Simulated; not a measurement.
# SrO: lattice thermal conductivity, RTA xx against temperature, fitted and tested on a withheld row

The database entry behind the starting cell differs from later determinations by our own check (about 0.5 % short), so it need not match the best structure at ambient conditions.

System: SrO, 1 Sr and 1 O in the cell, space group Fm-3m. Cell as run: a = 3.649, b = 3.649, c = 3.649 Å, angles 60.0, 60.0, 60.0°, 2 atoms. From the study “SrO (Fm-3m): lattice thermal conductivity”.

Method: DFT r2SCAN, scalar-relativistic, plane waves, PAW; PAW set soft_1. Settings shared by all rows: cutoff 500 eV, 6×6×6 k-mesh, fixed occupations, search for lower states off, third order supercell 3×3×3, pair cutoff 4.619 Å, distances inside cutoff 3, atoms in the supercell 54, q-mesh of the transport sums 21×21×21, isotopes natural, dipole term asked on, 6×6×6 q-mesh, PAW set soft 1. The program's warnings: rigid motions undeclared. A measured thermal conductivity near room temperature is 12 W/m/K (arXiv:1611.05714); the calculated 15.3 W/m/K differs by +28 %. Four-phonon, defect and boundary scattering, which are left out, would lower the calculated value; thermal expansion is left out too. The conductivities include the coherence part between close branches; the shares for grains, isotopes, branches and paths are of the relaxation-time populations alone. Cubic couplings among atoms farther apart than the pair cutoff are dropped, and neither the cutoff nor the q-mesh was shown to be converged here.

The table, with one value held back:

```
temperature (K)  lattice thermal conductivity, RTA xx (W/m/K)
            100                                         61.86
            150                                         34.15
            200                                         23.81
            300                                         15.08
            400                                             ?
            500                                          8.88
            600                                          7.41
            800                                          5.60
```

**Question.** Choose a law, fit it, and give the withheld lattice thermal conductivity, RTA xx (temperature = 400 K).

**Law.** When phonons scatter mainly on other phonons, their number grows with T and κ falls roughly as 1/T at high temperature, a straight line of ln κ against ln T. Only rows from 300 K up are used. In symbols, ln κ = c0 + c1 ln T, with lattice thermal conductivity, RTA xx in W/m/K.

**Fit.** Least squares on 4 rows: the means are 6.24998 for ln T and 2.1557 for ln κ; the sums about the means are Sxx = 0.510044 and Sxy = -0.51621. So c1 = Sxy/Sxx = -1.0121 and c0 = 2.1557 − c1 × 6.24998 = 8.4812.

```
temperature (K)    ln T    ln κ  computed     fit  computed − fit
            300  5.7038  2.7134     15.08  15.005           0.075
            500  6.2146  2.1838      8.88   8.948          -0.068
            600  6.3969  2.0028      7.41   7.440          -0.030
            800  6.6846  1.7228      5.60   5.561           0.039
```

The exponent is c1 = -1.01, against −1 for the simple law.

**Prediction.** At temperature = 400 K, ln T = 5.9915, the fit gives ln κ = 2.4172, so the law predicts 11.214 W/m/K. The computed value is 11.15 W/m/K, 0.064 below the prediction (0.6 % of it). The row lies between fitted rows, so this is an interpolation.

Measured cost: 11 min on 1 × NVIDIA GB200 (shared by up to 2 runs) with 18 threads of Arm Neoverse V2, shared host (finite-displacement phonons and thermal conductivity, r2SCAN, SrO, 2 atoms in the unit cell, k-mesh 6×6×6, cutoff 500 eV, q-mesh 6×6×6, third-order supercell 3×3×3, dense mesh 21×21×21).

[Logs are printed without paths, hosts, clocks, repeated set-up lines and the standing remarks that a program may print on its own settings, such as how far it seeks lower states.]

[Hosts, paths, dates, database ids (printed as entryN), source tags and the programs' standing remarks are cut or masked in the printed files.]

[A step with changed settings may run another functional than the one named; its input shows which.]
